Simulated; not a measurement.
# Lattice dynamics of AgI (Fm-3m), part 2 of 3

Aim: the vibrations of AgI (Fm-3m), their spectra, and whether the structure is stable.

DFT LDA, scalar-relativistic, plane waves, PAW; PAW set soft_1.

So far. Step 4 (Tight relaxation): The forces vanish by symmetry and the pressure is 0.000 GPa, within the tolerances set. The cell now holds 25.67 Å³/atom. The relaxed cell has a = 5.900 Å (conventional setting).

## Step 5: Zone-centre response

The zone centre comes first: it holds the modes that light can see, as far as symmetry allows. No field response is asked.

Input file input.yaml:

```yaml
crystal:
  lattice:
    - [0.0, 2.9498348938, 2.9498348938]
    - [2.9498348938, 0.0, 2.9498348938]
    - [2.9498348938, 2.9498348938, 0.0]
  atoms:
    - { symbol: Ag, position: [0.0, 0.0, 0.0] }
    - { symbol: I, position: [0.5, 0.5, 0.5] }
kpoints:
  mp_grid: { grid: [12, 12, 12] }
hamiltonian:
  xc: lda
  pseudopotentials: { kind: paw, paw: { folder: soft_1 }, xc_functional: pbe }
scf:
  occupations: { method: gaussian, width: 0.01 }
output:
  eigenvalues: true
phonons:
  method: dfpt
```

Command:

```bash
dft run input.yaml --threads 4 --pin off --max-ram 10240MiB --backend cpu --events-out ev --progress --plain --runs-dir out
```

Numbers of over 12 decimals in the logs are rounded to 6 here.

The log of the run:

```text
[...]
Crystal: 2 atoms, lattice volume = 51.336 Å³
Basis set: ecut = 420 eV, 965 PW (Γ), exchange–correlation on 60×60×60 points (8 copies of the dense FFT grid, shifted against one another)
Bands: 22, of which v1, the nominal top of the filled ones, is band 18 counted from 1 (17 counted from 0)
Symmetry: 48 space group operations
k-points: 163 of 1728 (irreducible under 8 space group operations, time reversal used)
[...]
SCF iter   1: F=—  HF=-14815.007753 eV  |F-HF|=—  |Δ(HF+E_count)|=         —  Δρ=4.84e-2  dr2=1.90e0  ethr=3.10e-3  ⟨swp⟩=6.2  Hψ=17846  notcnv=0
[...]
SCF iter   9: F=-14814.364352 eV  HF=-14814.364352 eV  |F-HF|=3.64e-12  |Δ(HF+E_count)|=  5.28e-11  Δρ=2.34e-8  dr2=2.39e-13  ethr=1.00e-12  ⟨swp⟩=6.9  Hψ=17920  notcnv=0
SCF 1 converged in 9 iterations: F = -14814.364352 eV  dr2 = 2.39e-13
[...]
DFPT response loops at Γ: preconditioner auto → Resta (q_TF=auto, 2.572 Å⁻¹)  ε∞=19.4 (no band partly filled); β = 1.00, the filter's whole step (`scf.mixing.beta` (0.50) is not read by the response loops at its default; to damp them type it under 1.00, their step now; it binds the ground state too); Broyden in place of MSR1
SCF converged after 9 iterations
Free energy (F): -14814.364352 eV
[...]
Internal energy: -14814.364352 eV  (E = F + TS)
E sigma→0 (E₀):  -14814.364352 eV
Fermi energy:    11.054027 eV
[...]
--- Band table (eV; the first three rows and the last of 163) ---
  k-point 0: bands = [... 14 lower, 7.2281, 9.3169, 9.3169, 9.3169, 11.8611, 19.0923, 19.0923, 19.0923]
  k-point 1: bands = [... 14 lower, 7.2422, 8.8793, 9.4586, 9.4586, 12.3752, 18.2756, 18.9651, 18.9651]
  k-point 2: bands = [... 14 lower, 7.2916, 8.2277, 9.7999, 9.7999, 13.3051, 17.4114, 18.2699, 18.2699]
  k-point 162: bands = [... 14 lower, 7.7603, 7.9265, 7.9265, 8.5357, 14.0941, 16.7269, 17.8527, 17.8527]
--- Phonons (Γ-DFPT): 2 representative perturbations + reference, on 163 of 1728 k-points (Σ response iterations 6) ---
  k mesh reduced under 8 symmetry operations, with k and −k counted as one. Each operation leaves every solved perturbation unchanged. A smaller set is not used because it would not reduce the number of displacements times k-points to solve
  ASR residual: 2.701e-5 → 0.000e0 eV/Å²; symmetrization residual: 2.185e-5 eV/Å²
  ASR residual per site (eV/Å²): 6.22e-6 2.70e-5
  Γ frequencies (cm⁻¹): 0.00 0.00 0.00 74.41 74.41 74.41
  non-analytic LO–TO correction: not included (Born effective charges unavailable; polar crystals: no LO–TO splitting at Γ)
```

The job ended after 13 s (4 threads of Arm Neoverse V1, shared host; peak memory 0.72 GiB).

Numbers from this step:

* sum-rule residual before enforcement: 2.70e-5 eV/Å²
* point group: m-3m
* highest optical mode at the zone centre (no LO-TO term): 74.41 cm⁻¹
* lowest optical zone-centre mode: 74.41 cm⁻¹

Without the LO-TO term. Patterns of degenerate modes are one choice out of their space. The modes at Γ (shares of kinetic energy by element, %):

```csv
mode,frequency (cm⁻¹),symmetry,Ag %,I %
1,0.0,acoustic,46,54
2,0.0,acoustic,46,54
3,0.0,acoustic,46,54
4,74.4,T1u,54,46
5,74.4,T1u,54,46
6,74.4,T1u,54,46
```

Displacements in mode 5 (74.4 cm⁻¹), the largest set to 1:
```
Ag1  0.00  0.00  1.00
I2   0.00  0.00 -0.85
```

Before it was imposed, the acoustic sum rule was missed by 2.7e-5 eV/Å². Small misses are needed for a sound result but don't prove that mesh and cutoff are converged. The lowest optical mode is real, 74.4 cm⁻¹.

## Step 6: The dispersion

Stability and thermal properties need the whole zone. Linear response on a 4×4×4 q mesh gives force constants as far as a supercell of that size would.

input.yaml, as its differences from that of step 5:

```diff
@@ -19 +19,8 @@
   method: dfpt
+  qmesh: [4, 4, 4]
+  temperatures: { t_max: 1000, t_step: 50 }
+  qpath:
+    path:
+      - [[0.0, 0.0, 0.0], [0.5, 0.0, 0.5], [0.625, 0.25, 0.625]]
+      - [[0.375, 0.375, 0.75], [0.0, 0.0, 0.0], [0.5, 0.5, 0.5], [0.5, 0.25, 0.75], [0.5, 0.0, 0.5]]
+    npoints: 10
```

The log of the run:

```text
[...]
Crystal: 2 atoms, lattice volume = 51.336 Å³
Basis set: ecut = 420 eV, 965 PW (Γ), exchange–correlation on 60×60×60 points (8 copies of the dense FFT grid, shifted against one another)
Bands: 22, of which v1, the nominal top of the filled ones, is band 18 counted from 1 (17 counted from 0)
Symmetry: 48 space group operations
k-points: 72 of 1728
[...]
SCF iter   1: F=—  HF=-14815.007761 eV  |F-HF|=—  |Δ(HF+E_count)|=         —  Δρ=4.84e-2  dr2=1.90e0  ethr=3.10e-3  ⟨swp⟩=6.1  Hψ=7853  notcnv=0
[...]
SCF iter   9: F=-14814.364352 eV  HF=-14814.364352 eV  |F-HF|=1.82e-12  |Δ(HF+E_count)|=  3.27e-11  Δρ=2.82e-8  dr2=3.24e-13  ethr=1.00e-12  ⟨swp⟩=6.9  Hψ=7894  notcnv=0
SCF 1 converged in 9 iterations: F = -14814.364352 eV  dr2 = 3.24e-13
[...]
SCF iter   8: F=-14814.364352 eV  HF=-14814.364352 eV  |F-HF|=0.00e0  |Δ(HF+E_count)|=  7.28e-12  Δρ=5.66e-8  dr2=1.95e-12  ethr=1.00e-12  ⟨swp⟩=3.0  Hψ=3599  notcnv=0
SCF 2 converged in 8 iterations: F = -14814.364352 eV  dr2 = 1.95e-12
k-points: 163 of 1728 (irreducible under 8 space group operations, time reversal used)
[...]
SCF iter   5: F=-14814.364352 eV  HF=-14814.364352 eV  |F-HF|=3.27e-11  |Δ(HF+E_count)|=  1.82e-11  Δρ=2.69e-7  dr2=4.35e-11  ethr=1.00e-12  ⟨swp⟩=2.0  Hψ=5495  notcnv=0
SCF 3 converged in 5 iterations: F = -14814.364352 eV  dr2 = 4.35e-11
NSCF: frozen V_eff on 163 k-points
[...]
── the response to a field inside a basis, on 12×12×12 k-points: an SCF that follows is theirs, and a resumed run solves both again ──
Bands: 19, of which v1, the nominal top of the filled ones, is band 18 counted from 1 (17 counted from 0)
k-points: 182 of 1728 (irreducible under 12 space group operations)
[...]
Eigensolver: Dense (182 Hₖ)
SCF iter   1: F=—  HF=-14814.355620 eV  |F-HF|=—  |Δ(HF+E_count)|=         —  Δρ=2.25e-4  dr2=3.28e-6  ethr=1.00e-1
[...]
SCF iter   4: F=-14814.355623 eV  HF=-14814.355623 eV  |F-HF|=3.98e-9  |Δ(HF+E_count)|=   3.08e-7  Δρ=5.71e-6  dr2=8.98e-9  ethr=2.97e-9
SCF 1 converged in 4 iterations: F = -14814.355623 eV  dr2 = 8.98e-9
[...]
DFPT response loops at q = (0, 0, 0) (fractional): preconditioner auto → Resta (q_TF=auto, 2.572 Å⁻¹)  ε∞=19.4 (no band partly filled); β = 1.00, the filter's whole step (`scf.mixing.beta` (0.50) is not read by the response loops at its default; to damp them type it under 1.00, their step now; it binds the ground state too); Broyden in place of MSR1
[...]
SCF converged after 9 iterations
Free energy (F): -14814.364352 eV
[...]
Internal energy: -14814.364352 eV  (E = F + TS)
E sigma→0 (E₀):  -14814.364352 eV
Fermi energy:    11.054027 eV
[...]
--- Band table (eV; the first three rows and the last of 72) ---
  k-point 0: bands = [... 14 lower, 7.2281, 9.3169, 9.3169, 9.3169, 11.8611, 19.0923, 19.0923, 19.0923]
  k-point 1: bands = [... 14 lower, 7.2422, 8.8793, 9.4586, 9.4586, 12.3752, 18.2756, 18.9651, 18.9651]
  k-point 2: bands = [... 14 lower, 7.2916, 8.2277, 9.7999, 9.7999, 13.3051, 17.4114, 18.2699, 18.2699]
  k-point 71: bands = [... 14 lower, 7.7603, 7.9265, 7.9265, 8.5357, 14.0941, 16.7269, 17.8527, 17.8527]
--- Phonons (Γ-DFPT): 2 representative perturbations + reference (Σ response iterations 6) ---
  ASR residual: 4.213e-5 → 0.000e0 eV/Å²; symmetrization residual: 2.933e-5 eV/Å²
  ASR residual per site (eV/Å²): 1.01e-5 4.21e-5
  Γ frequencies (cm⁻¹): 0.00 0.00 0.00 74.41 74.41 74.41
  Unit cell's response to a homogeneous field: 3 representative field directions (Σ response iterations 12)
  ε∞ (high-frequency dielectric tensor):
        8.754076     0.000000    -0.000000
        0.000000     8.754076     0.000000
       -0.000000     0.000000     8.754076
  ε⁰ (static dielectric tensor): not given — the deck does not say what the cell's rigid motions are, and on a molecule in a box or a wire the rigid rotations would enter the sum over the modes at Γ. For a crystal or a slab, whose only rigid motions are the translations, set phonons.rigid_motions: translations.
  Born effective charges Z* (e; rows j = field, columns β = displacement):
    site 0:
         1.65663   -0.00000   -0.00000
        -0.00000    1.65663    0.00000
        -0.00000   -0.00000    1.65663
    site 1:
        -1.65663    0.00000    0.00000
         0.00000   -1.65663   -0.00000
         0.00000    0.00000   -1.65663
  Z* charge neutrality: 1.175e-3 e pre-enforcement
  solved inside a basis spanned on the 12×12×12 k-mesh, on 12×12×12 k-points, its susceptibility summed on 16×16×16: ε∞ is read to err by 2.5e-2, Z* by 2.1e-2 e; Z* is corrected for what the basis lacks
  optical modes at Γ without the LO–TO term, one row a degenerate level:
      ω (cm⁻¹)  modes    IR ((D/Å)²/amu)
         74.41      3             3.2577
  optical modes at Γ + LO–TO along q̂ = [1.0000, 0.0000, 0.0000]:
      ω (cm⁻¹)  modes    IR ((D/Å)²/amu)
         74.41      2             2.1718
        103.40      1             1.0859
  optical modes at Γ + LO–TO along q̂ = [0.0000, 1.0000, 0.0000]:
      ω (cm⁻¹)  modes    IR ((D/Å)²/amu)
         74.41      2             2.1718
        103.40      1             1.0859
  optical modes at Γ + LO–TO along q̂ = [0.0000, 0.0000, 1.0000]:
      ω (cm⁻¹)  modes    IR ((D/Å)²/amu)
         74.41      2             2.1718
        103.40      1             1.0859
--- Phonons (arbitrary-q DFPT): 8 irreducible q on the 4×4×4 mesh ---
  q = [0.0000, 0.0000, 0.0000] (star 1, of the zone-centre solve; hermiticity 4.94e-5, symmetrization 1.52e-10): -0.00 0.00 0.00 74.41 74.41 74.41
  q = [0.0000, 0.0000, 0.2500] (star 8, 2 solved perturbations on 936 of 1728 k-point pairs; hermiticity 1.77e-5, symmetrization 1.88e-11): 32.27 32.27 67.06 69.83 69.83 110.92
[...]
q = [0.0000, 0.2500, 0.2500] (star 6, 4 solved perturbations in 1608 linear systems a pass and spin channel, the states on 510 of 1728 k-point pairs; hermiticity 1.34e-5, symmetrization 5.56e-13): 26.21 26.21 79.07 86.85 86.85 92.55
[...]
sum rule: each row above includes the acoustic sum rule's correction from the zone centre's row sums; it moved no ω² by more than (0.30 cm⁻¹)²
  mesh force constants: q→R imaginary residual 4.70e-18; ASR residual 4.213e-5 → 0.000e0 eV/Å²; symmetrization residual 2.220e-15 eV/Å²
  interpolated dispersion: 63 rows × 6 modes
  density of states and harmonic sums: on the 20×20×20 q-mesh, interpolated from the force constants of a 4×4×4 supercell (with the dipole–dipole term)
  largest difference from the sums on the solved wave vectors: F 3.61e-2 eV, S 4.71e-5 and C_V 1.10e-5 eV/K
  zero-point energy: 0.026206 eV/cell   skipped modes (ω ≤ 0): 21, of them read as no rigid motion or as one in doubt: 18 (4.400e-2 modes/cell left out, lowest -26.03 cm⁻¹)   left out of the sums: 7.40e-3 of the cell's modes: C_V's classical limit lies that fraction below 3 k_B per atom; for a crystal, a wire or a layer, F and S can be off by more, and a phonons.interpolated_qmesh denser along its periods is the remedy for the sampling
```

The job ended after 8.2 min (4 threads; peak memory 4.1 GiB).

This step gave:

```
sum-rule residual before enforcement                    : 4.21e-5 eV/Å²
lowest frequency on the path                            : -26.03 cm⁻¹
highest frequency on the path or at a solved wavevector : 118.7 cm⁻¹
lowest mode on the q mesh (acoustic modes at Γ apart)   : -26.03 cm⁻¹
```

Frequencies (cm⁻¹) solved at each irreducible wavevector; negative means imaginary. Frequencies by wavevector, by row:

```csv
q in reciprocal lattice units,star,mode 1,mode 2,mode 3,mode 4,mode 5,mode 6
0 0 0,1,0,0,0,74.4,74.4,74.4
0 0 0.25,8,32.3,32.3,67.1,69.8,69.8,110.9
0 0 -0.5,4,-26,-26,67.8,67.8,94.2,116.5
0 0.25 0.25,6,26.2,26.2,79.1,86.8,86.8,92.5
0 0.25 -0.5,24,41.5,57,63.3,80.6,91.9,114.2
0 0.25 -0.25,12,22.3,37.5,68.4,85.1,99.2,104.3
0 -0.5 -0.5,3,32.4,32.4,48.8,96.7,96.7,118.7
0.25 -0.5 -0.25,6,42.9,42.9,76.4,83.8,108.6,108.6
```

Interpolated from a 4×4×4 q mesh, with the LO-TO term (at Γ the limit along the path; where Γ stands inside the path, tables give the limit on arrival). The phonon branches at the labelled points (cm⁻¹):

```csv
point,branch 1,branch 2,branch 3,branch 4,branch 5,branch 6
Γ,0,0,0,74,74,103
halfway,26,26,79,87,87,93
X,32,32,49,97,97,119
halfway,37,44,48,93,100,118
U,44,46,64,83,105,114
jump to K,44,46,64,83,105,114
halfway,28,32,66,77,90,104
Γ,0,0,0,74,74,103
halfway,32,32,67,70,70,111
L,-26,-26,68,68,94,116
halfway,39,54,67,78,90,115
W,43,43,76,84,109,109
halfway,36,48,55,93,101,116
X,32,32,49,97,97,119
```

The phonon branches as a text plot (rows in cm⁻¹):

```
    116 |         *********                  ***********    *****
    110 |        *         *               **           ****
    104 |***            *** ***************             *   **
     98 |   *   * ******       *                       *      ***
     92 |    *****     **       *              ********     ***
     86 |    ***         **  *** *            *           **
     80 |  **  *            *   * ***                 ****
     73 |**  ** *          **       ******** *       *  ****
     67 |        *           *******        ************    *
     61 |         **     **                                  *
     55 |   *                     **       *          *
     49 |           *******                          * **    ****
     43 |              ******             *         *  ******
     37 |  *          **    ****    *                 *     ****
     31 |       *******         ****     * ***       *         **
     25 |    ***             ** *****     *        *
     19 | * *                  *     *   *    *     *
     13 |  *                        **  *
      7 | *                          *  *
      1 |*                            **
     -5 |                                      *
    -11 |                                          *
    -17 |                                         *
    -23 |                                       ***
         Γ           X  U|K            Γ         L        W     X
```

Tetrahedra on a 20×20×20 mesh, mean over bins of 2 cm-1. Interpolated from a 4×4×4 q mesh. Phonon density of states against wavenumber; read off at these points:

wavenumber (cm⁻¹), phonon density of states (1/cm⁻¹/cell) and a bar:
```
    -27.0      0.000 
    -23.0      0.001 
    -19.0      0.001 
    -15.0      0.002 
    -11.0      0.001 
     -7.0      0.001 
     -3.0      0.002 
      1.0      0.002 
      5.0      0.002 #
      9.0      0.003 #
     13.0      0.004 #
     17.0      0.008 ##
     21.0      0.014 ####
     25.0      0.025 #######
     29.0      0.046 ############
     33.0      0.081 #####################
     37.0      0.078 ####################
     41.0      0.081 #####################
     43.0      0.085 ######################
     45.0      0.046 ############
     47.0      0.060 ################
     51.0      0.052 ##############
     55.0      0.033 #########
     59.0      0.016 ####
     63.0      0.048 #############
     67.0      0.115 ##############################
     71.0      0.072 ###################
     75.0      0.054 ##############
     79.0      0.084 ######################
     83.0      0.098 ##########################
     87.0      0.063 ################
     89.0      0.081 #####################
     91.0      0.059 ################
     95.0      0.043 ###########
     99.0      0.044 ###########
    103.0      0.055 ##############
    107.0      0.050 #############
    111.0      0.079 #####################
    113.0      0.102 ###########################
    115.0      0.101 ##########################
    119.0      0.002
```

Phonopy on the run's constants, 17x17x17 mesh, Gaussian sigma 2.0 cm-1. Interpolated from a 4×4×4 q mesh. Partial phonon density of states against wavenumber; read off at these points; values in 1/cm⁻¹/cell:

```csv
wavenumber (cm⁻¹),Ag,I
-30.0,0,2.8e-5
-25.0,0,9.9e-4
-20.0,0,0.00163
-15.0,1.0e-5,7.7e-4
-10.0,3.0e-5,0.00258
-5.0,2.0e-5,0.00191
0.0,9.8e-5,0.00220
5.0,5.0e-5,6.6e-4
10.0,5.8e-4,0.00154
15.0,0.00123,0.00521
20.0,0.00326,0.0100
25.0,0.00779,0.0183
30.0,0.0206,0.0334
33.4,0.0332,0.0423
35.0,0.0368,0.0418
40.0,0.0405,0.0367
41.8,0.0410,0.0346
45.0,0.0359,0.0282
50.0,0.0318,0.0189
55.0,0.0207,0.0134
60.0,0.0186,0.00867
65.0,0.0687,0.0180
67.0,0.0804,0.0199
70.0,0.0603,0.0196
75.0,0.0408,0.0209
80.0,0.0540,0.0247
81.7,0.0571,0.0257
85.0,0.0504,0.0268
90.0,0.0368,0.0274
95.0,0.0174,0.0298
100.0,0.0133,0.0323
105.0,0.0143,0.0443
110.0,0.0120,0.0557
113.1,0.0139,0.0754
115.0,0.0111,0.0678
120.0,9.2e-4,0.00596
125.0,0,7.0e-6
```

Second derivatives of the energy by pair, one row for each kind of neighbour of each atom listed. Each entry sums the pair over the periodic images of the supercell that the q mesh stands for, and in a polar crystal it holds the long-range dipole part too. Force constants by pair, by row:

```csv
atom,neighbour,distance (Å),third of the trace (eV/Å²),along the pair's line (eV/Å²)
Ag1,itself,0,1.975,–
Ag1,I,2.95,-0.2452,-0.8119
Ag1,Ag,4.172,-0.0148,-0.1723
Ag1,I,5.109,-1.00e-4,0.0488
Ag1,Ag,5.9,-0.0692,-0.2106
Ag1,I,6.596,0.0092,0.0531
Ag1,Ag,7.226,-0.0018,-0.0195
I2,itself,0,3.045,–
I2,Ag,2.95,-0.2452,-0.8119
I2,I,4.172,-0.1567,-0.8022
I2,Ag,5.109,-1.00e-4,0.0488
I2,I,5.9,0.1103,0.1489
I2,Ag,6.596,0.0092,0.0531
I2,I,7.226,-0.005,-0.0149
```

Symmetry leaves 8 wavevectors to solve. The lowest mode among them, the acoustic zeros apart, lies at q = (0, 0, -0.5) and is imaginary, 26.0i cm⁻¹, so the energy falls along it.

(Continued in part 3 of 3.)

[Logs are printed without paths, hosts, clocks, repeated set-up lines and the standing remarks that a program may print on its own settings, such as how far it seeks lower states.]

[Hosts, paths, dates, database ids (printed as entryN), source tags and the programs' standing remarks are cut or masked in the printed files.]
